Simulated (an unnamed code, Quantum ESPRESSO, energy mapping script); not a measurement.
**Quantum ESPRESSO and the unnamed code on the magnetic orders of CrB2**

The same magnetic orders of CrB2 were run in two programs at one level. How far do energies, moments and couplings agree?

Main program and level: Quantum ESPRESSO 7.5; PBE; plane waves, collinear spin, no spin–orbit coupling.

In doubt: warnings of the run leave room for a lower electronic state (unnamed code), so energies may not be the lowest and differences between runs may mislead.

**1. The starting structure**

Symmetry: P6/mmm, No. 191, hexagonal system. Conventional cell: a = 2.970 Å, b = 2.970 Å, c = 3.070 Å, α = 90.00°, β = 90.00°, γ = 120.00°. Cr has 12 B at 2.30 Å nearest. B has 3 B at 1.71 Å and 6 Cr at 2.30 Å nearest. Farther neighbours are not listed.

**2. The lowest order in Quantum ESPRESSO**

The potential files are SSSP's for PBE; pw.x takes the functional from them.

File pw.in:

```
&control
  calculation = 'scf'
  prefix = 'pw'
  outdir = './tmp/'
  pseudo_dir = './pseudo/'
  verbosity = 'low'
/
&system
  ibrav = 0
  nat = 6
  ntyp = 3
  ecutwfc = 55
  ecutrho = 440
  nbnd = 31
  occupations = 'smearing'
  smearing = 'fd'
  degauss = 0.00734986
  nspin = 2
  starting_magnetization(1) = 0.1786
  starting_magnetization(2) = -0.1786
/
&electrons
  conv_thr = 1.5e-08
  electron_maxstep = 120
  mixing_beta = 0.3
  mixing_mode = 'plain'
/
ATOMIC_SPECIES
  Cr1 51.9961 Cr.upf
  Cr2 51.9961 Cr.upf
  B 10.8100 B.upf
CELL_PARAMETERS angstrom
  -2.97000000 0.00000000 0.00000000
  0.00000000 0.00000000 -3.07000000
  0.00000000 -5.14419090 0.00000000
ATOMIC_POSITIONS crystal
  Cr1 0.50000000 0.00000000 0.50000000
  Cr2 0.00000000 0.00000000 0.00000000
  B 0.50000000 0.50000000 0.16666667
  B 0.00000000 0.50000000 0.66666667
  B 0.00000000 0.50000000 0.33333333
  B 0.50000000 0.50000000 0.83333333
K_POINTS automatic
  12 12 7 0 0 0
```

On the command line:

```bash
> OMP_NUM_THREADS=1 mpirun -n 4 pw.x -nk 4 -in pw.in > pw.out
```

Numbers of over 12 decimals in the logs are rounded to 6 here.

Output:

```text
Program PWSCF v.7.5 starts
[...]
unit-cell volume          =     316.5254 (a.u.)^3
     number of atoms/cell      =            6
[...]
number of electrons       =        40.00
     number of Kohn-Sham states=           31
     kinetic-energy cutoff     =      55.0000  Ry
     charge density cutoff     =     440.0000  Ry
     scf convergence threshold =      1.5E-08
[...]
hartree contribution      =      91.85599030 Ry
     xc contribution           =     -57.22920054 Ry
     ewald contribution        =    -272.73196794 Ry
     total magnetization       =    -0.00 Bohr mag/cell
     absolute magnetization    =     2.98 Bohr mag/cell
     convergence has been achieved in  15 iterations
=------------------------------------------------------------------------------=
   JOB DONE.
=------------------------------------------------------------------------------=
[key lines of the parts left out:]
!    total energy              =    -376.72196186 Ry
the Fermi energy is    16.5239 ev
```

**3. The same order in the unnamed code**

The unnamed code runs on its own PAW potentials.

File input.yaml:

```yaml
crystal:
  lattice:
    - [-2.97, 0.0, 0.0]
    - [0.0, 0.0, -3.07]
    - [0.0, -5.144190898, 0.0]
  atoms:
    - { symbol: Cr, position: [0.5, 0.0, 0.5], spin: 2.5 }
    - { symbol: Cr, position: [0.0, 0.0, 0.0], spin: -2.5 }
    - { symbol: B, position: [0.500000001, 0.5, 0.166666666] }
    - { symbol: B, position: [0.0, 0.5, 0.666666666] }
    - { symbol: B, position: [0.0, 0.5, 0.333333334] }
    - { symbol: B, position: [0.499999999, 0.5, 0.833333334] }
magnetization:
  spin_polarized: true
kpoints:
  mp_grid: { grid: [12, 12, 7] }
hamiltonian:
  xc: pbe
scf:
  occupations: { method: fermi_dirac, width: 0.1 }
output:
  eigenvalues: true
```

On the command line:

```bash
> dft run input.yaml --threads 4 --pin off --max-ram 14336MiB --backend cpu --events-out ev --progress --plain --runs-dir out
```

Output:

```text
Engine: dft, aarch64-unknown-linux-gnu
Pseudopotentials: kind: paw
Pseudopotential: Cr, paw, valence charge 14, recommended cutoff 420 eV (normal), Cr.paw
Pseudopotential: B, paw, valence charge 3, recommended cutoff 420 eV (normal), B.paw
Functional definition: PBE
  parameter kappa = 0.804
  parameter beta = 0.066725
  exchange = pbe_x(kappa = kappa, mu = beta*pi^2/3)
[...]
k-point 0 ↑: bands = [... 16 lower, 13.7131, 13.7447, 15.8462, 16.4574, 16.7613, 16.9230, 17.6354, 18.9378, ... 5 higher]
  k-point 1 ↑: bands = [... 16 lower, 13.5995, 13.8102, 15.8534, 16.6770, 16.7526, 16.8893, 17.4799, 18.5752, ... 5 higher]
  k-point 2 ↑: bands = [... 16 lower, 13.3548, 13.9837, 15.8700, 16.7324, 16.8059, 17.0850, 17.2268, 18.0058, ... 5 higher]
  k-point 195 ↓: bands = [... 16 lower, 12.0666, 12.1634, 16.1589, 16.8701, 17.3919, 18.2108, 18.8015, 18.8397, ... 5 higher]
[key lines of the parts left out:]
SCF converged after 11 iterations
Magnetization: 0.0000 μB (20.0000 up, 20.0000 down)
Free energy (F): -7381.320660 eV
Fermi energy:    16.525658 eV
```

It took 6.5 s on 4 threads; peak memory 0.63 GiB.

**4. Side by side**

Energies from the parallel order of the same cell, in meV a magnetic atom:

| order | QE | unnamed code | difference | largest moment, QE (μB) | largest moment, the unnamed code (μB) |
| --- | --- | --- | --- | --- | --- |
| compensated +− in cell A | 3.27 | 7.63 | 4.37 | 1.33 | 1.27 |
| compensated +− in cell B | 20.57 | 27.36 | 6.80 | 1.38 | 1.31 |
| compensated +− in cell C | -45.47 | -45.53 | -0.06 | 1.29 | 1.24 |

Couplings fitted to these energies (E = −Σ J e·e over ordered pairs):

| pair | distance (Å) | J, QE (meV) | J, the unnamed code (meV) |
| --- | --- | --- | --- |
| Cr–Cr | 2.97 | -4.51 | -4.62 |
| Cr–Cr | 3.07 | 7.49 | 8.99 |

These orders cannot tell some unfitted shells from fitted ones: the value at 2.97 Å holds J(2.97) + J(5.14); other unfitted shells add to the values wholly or in part. No temperature is drawn.

Adding the shell at 4.27 Å gives -3.9, 10 and -0.88 meV, an exact solve that tests nothing.

Limits of this fit: it misses the energies by up to 9.4 meV, so no temperature is drawn; one more shell would shift couplings by over a fifth of the largest.

**5. What came out**

```
largest difference in energy                   : 6.80 meV
scale of the energies                          : 45.5 meV
CPU time of the finished orders, unnamed       : 5.6 min
```

The programs differ by 6.80 meV at most, 15 % of the largest energy, and rank the opposed orders alike. The lowest order is compensated +− in cell C in both. Program and potentials change together here, so the difference cannot be laid on either alone. Moments are counted in each program's own spheres or projectors. The fits miss the energies by up to 9.4 and 8.6 meV, so couplings that add less than that to an energy are not resolved.

[Logs and program files are shortened in this print: banners, set-up blocks, solver, clock and traceback lines can be left out without a mark of their own.]

[Logs are printed without paths, hosts, clocks, repeated set-up lines and the standing remarks that a program may print on its own settings, such as how far it seeks lower states.]

[Hosts, paths, dates, database ids (printed as entryN), source tags and the programs' standing remarks are cut or masked in the printed files.]

[Where a cell is said to come from a database of computed structures, the database is the Materials Project.]
